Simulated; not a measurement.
# Collinear magnetic orders of Gd2SeO2, part 2 of 2

A self-consistent run ends on one state, which hangs on the start. Several orders of Gd2SeO2 are therefore started and their energies compared.

Plane-wave spin-polarised DFT; first run at PBEsol with U = 6 eV on Gd f; each input names its own settings.

So far. Step 3 (Start 2: antiferro +−): The run ends antiferromagnetic, with moments up to 6.84 μB, 1.17 meV an atom below the first run in free energy. Step 4 (Run 3 (antiferro q=(0,1/2,0) +−−+)): The run ends antiferromagnetic, with moments up to 6.84 μB, 0.759 meV an atom below the first run in free energy.

In doubt: couplings from runs with rigid moments are approximate, which bears on exchange couplings and what follows from them.

### 5. Order 4, typed as antiferro q=(0,1/2,1/2) +−−+

Level of this step: PBEsol with U = 6 eV on Gd f; plane-wave spin-polarised DFT, collinear, default PAW files, self-consistent single point.

A self-consistent run from these starting moments shows which magnetic state they lead to.

The cell is doubled to 10 atoms to hold this order.

This run holds the same structure in another cell (c 6.854 → 7.873 Å, α 90.0 → 60.5°, β 90.0 → 104.2°).

input.yaml reads:

```yaml
crystal:
  lattice:
    - [3.873, 0.0, 0.0]
    - [-3.873, 6.7082327778, 0.0]
    - [-1.9365, 3.3541163889, 6.854]
  atoms:
    - { symbol: Gd, position: [0.3333333333, 0.1883333334, 0.29], spin: 7.0 }
    - { symbol: Gd, position: [0.3333333333, 0.6883333333, 0.29], spin: -7.0 }
    - { symbol: Gd, position: [0.6666666667, 0.8116666666, 0.71], spin: -7.0 }
    - { symbol: Gd, position: [0.6666666667, 0.3116666666, 0.71], spin: 7.0 }
    - { symbol: Se, position: [0.0, 0.0, 0.0] }
    - { symbol: Se, position: [0.0, 0.5, 0.0] }
    - { symbol: O, position: [0.3333333333, 0.0233333333, 0.62] }
    - { symbol: O, position: [0.3333333333, 0.5233333333, 0.62] }
    - { symbol: O, position: [0.6666666667, 0.9766666666, 0.38] }
    - { symbol: O, position: [0.6666666667, 0.4766666666, 0.38] }
magnetization:
  spin_polarized: true
kpoints:
  mp_grid: { grid: [8, 8, 8] }
hamiltonian:
  xc: pbesol
  hubbard:
    sites: [{ species: Gd, l: f, u_eff: 6.0 }]
    projectors: ortho-atomic
scf:
  occupations: { method: fermi_dirac, width: 0.05 }
  lower_state_search: "off"
checkpoint:
  write: ground.run
  compress: false
  write_wavefunctions: false
  write_every: 100000
```

Command:

```console
$ dft run input.yaml --threads 4 --pin off --max-ram 8192MiB --backend cpu --events-out ev --progress --plain --runs-dir out
```

Numbers of over 12 decimals in the logs are rounded to 6 here.

The log of the run:

```text
[...]
Crystal: 10 atoms, lattice volume = 178.074 Å³
Basis set: ecut = 420 eV, 3495 PW (Γ)
Bands: 94, of which v1, the nominal top of the filled ones, is band 64 counted from 1 (63 counted from 0)
Symmetry: 4 space group operations
[...]
k-points: 150 of 512
[...]
Starting moments: Σ|m| = 28 μB on 4 of 10 sites
[...]
Free energy (F): -50023.528150 eV
[...]
Internal energy: -50023.528150 eV  (E = F + TS)
E sigma→0 (E₀):  -50023.528150 eV
Fermi energy:    13.009336 eV
[...]
Occupation matrices written to <dir>
[key lines of the parts left out:]
SCF converged after 14 iterations
Magnetization: 0.0000 μB (64.0000 up, 64.0000 down)
```

The job ended after 1.8 min (4 threads of Arm Neoverse V2, shared host; peak memory 3.9 GiB).

The run ends antiferromagnetic, with moments up to 6.84 μB, 1.31 meV an atom below the first run in free energy.

### 6. Order 5, typed as antiferro q=(0,1/2,0) +−+−

The density is converged from the given moments; the state reached depends on that start.

The cell is doubled to 10 atoms to hold this order.

input.yaml, the sections that differ from step 5:

```yaml
crystal:
  lattice:
    - [3.873, 0.0, 0.0]
    - [-3.873, 6.7082327778, 0.0]
    - [0.0, 0.0, 6.854]
  atoms:
    - { symbol: Gd, position: [0.3333333333, 0.3333333334, 0.29], spin: 7.0 }
    - { symbol: Gd, position: [0.3333333333, 0.8333333333, 0.29], spin: -7.0 }
    - { symbol: Gd, position: [0.6666666667, 0.1666666666, 0.71], spin: 7.0 }
    - { symbol: Gd, position: [0.6666666667, 0.6666666666, 0.71], spin: -7.0 }
    - { symbol: Se, position: [0.0, 0.0, 0.0] }
    - { symbol: Se, position: [0.0, 0.5, 0.0] }
    - { symbol: O, position: [0.3333333333, 0.3333333334, 0.62] }
    - { symbol: O, position: [0.3333333333, 0.8333333333, 0.62] }
    - { symbol: O, position: [0.6666666667, 0.1666666666, 0.38] }
    - { symbol: O, position: [0.6666666667, 0.6666666666, 0.38] }
kpoints:
  mp_grid: { grid: [8, 4, 4] }
# magnetization, hamiltonian, scf, checkpoint: as in step 5
```

The log of the run:

```text
[...]
Crystal: 10 atoms, lattice volume = 178.074 Å³
Basis set: ecut = 420 eV, 3509 PW (Γ)
Bands: 94, of which v1, the nominal top of the filled ones, is band 64 counted from 1 (63 counted from 0)
Symmetry: 4 space group operations
[...]
k-points: 46 of 128
[...]
Starting moments: Σ|m| = 28 μB on 4 of 10 sites
[...]
Free energy (F): -50023.526356 eV
[...]
Internal energy: -50023.526356 eV  (E = F + TS)
E sigma→0 (E₀):  -50023.526356 eV
Fermi energy:    13.018367 eV
[...]
Occupation matrices written to <dir>
[key lines of the parts left out:]
SCF converged after 14 iterations
Magnetization: 0.0000 μB (64.0000 up, 64.0000 down)
```

Elapsed: 39 s, on 4 threads; peak memory 1.7 GiB.

The run ends antiferromagnetic, with moments up to 6.84 μB, 1.13 meV an atom below the first run in free energy.

### 7. Ranking

Lowest of the starts tried; no proof of the ground state. Ranking, by row:

| typed order | final state | order kept | energy over the lowest (meV an atom) | energy (meV a magnetic atom) | largest moment (μB) | net moment (μB a cell) | atoms |
| --- | --- | --- | --- | --- | --- | --- | --- |
| antiferro q=(0,1/2,1/2) +--+ | antiferromagnetic | yes | 0 | 0 | 6.843 | 0 | 10 |
| antiferro +- | antiferromagnetic | yes | 0.137 | 0.343 | 6.843 | 0 | 5 |
| antiferro q=(0,1/2,0) +-+- | antiferromagnetic | yes | 0.179 | 0.448 | 6.843 | 0 | 10 |
| antiferro q=(0,1/2,0) +--+ | antiferromagnetic | yes | 0.551 | 1.378 | 6.841 | 0 | 10 |
| ferro ++ | ferromagnetic | yes | 1.31 | 3.276 | 6.84 | 14 | 5 |

### 8. Against a Heisenberg model

Couplings from a run on the lowest state (rigid moments), the nearest shells, then any above a tenth of the largest J:

| pair | distance (Å) | mean J (meV) | range within the shell (meV) |
| --- | --- | --- | --- |
| Gd–Gd | 3.65 | -0.233 | 0 |
| Gd–Gd | 3.87 | -0.137 | 0.0055 |
| Gd–Gd | 4.56 | -0.0575 | 0 |
| Gd–Gd | 5.32 | -0.00199 | 0 |
| Gd–Gd | 5.98 | -0.192 | 0 |
| Gd–Gd | 6.58 | 4.5e-4 | 0 |
| Gd–Gd | 6.71 | 0.00225 | 0 |
| Gd–Gd | 6.85 | 8.6e-4 | 0 |

With E = −Σ J e·e over ordered pairs, summed pair by pair out to 10.16 Å, the orders cost (meV a magnetic atom):

| typed order | self-consistent | from the couplings |
| --- | --- | --- |
| antiferro q=(0,1/2,1/2) +--+ | 0.0 | 0.0 |
| antiferro +- | 0.3 | 0.4 |
| antiferro q=(0,1/2,0) +-+- | 0.4 | 0.5 |
| antiferro q=(0,1/2,0) +--+ | 1.4 | 1.1 |
| ferro ++ | 3.3 | 3.3 |

### 9. Outcome

```yaml
lowest_state_found: antiferromagnetic (typed antiferro q=(0,1/2,1/2) +−−+)
largest_site_moment_in_that_state: 6.84 μB
net_moment_a_cell_in_that_state: 0 μB
next_state: antiferromagnetic, 0.343 meV a magnetic atom higher
```

**Reading.** Of the runs that finished, the antiferromagnetic state from the start «antiferro q=(0,1/2,1/2) +−−+» lies lowest, with moments up to 6.84 μB, 0.34 meV a magnetic atom below the next, another antiferromagnetic state. The two lowest states lie so close that the mesh, the functional or spin–orbit coupling could swap them. The moments on Gd change by no more than 1 % between the orders, so they keep their size. The couplings rank the orders as the self-consistent runs do; the largest miss is 0.323 meV, on an order at 1.38 meV.

What this leaves open: The k meshes of the cells are not all equivalent, which blurs small differences. Only 5 distinct end states were reached, which is no proof of the ground state: further patterns and wavevectors are not in the ranking. The cell is a database entry; whether it is the phase that this substance takes at low temperature was not checked, so the results belong to this structure alone. The program's own search for lower states was off in the run that this rests on. The 4f shell is half filled, so it carries no orbital moment to first order.

[Logs and program files are shortened in this print: banners, set-up blocks, solver, clock and traceback lines can be left out without a mark of their own.]

[Logs are printed without paths, hosts, clocks, repeated set-up lines and the standing remarks that a program may print on its own settings, such as how far it seeks lower states.]

[Hosts, paths, dates, database ids (printed as entryN), source tags and the programs' standing remarks are cut or masked in the printed files.]

[Where a cell is said to come from a database of computed structures, the database is the Materials Project.]
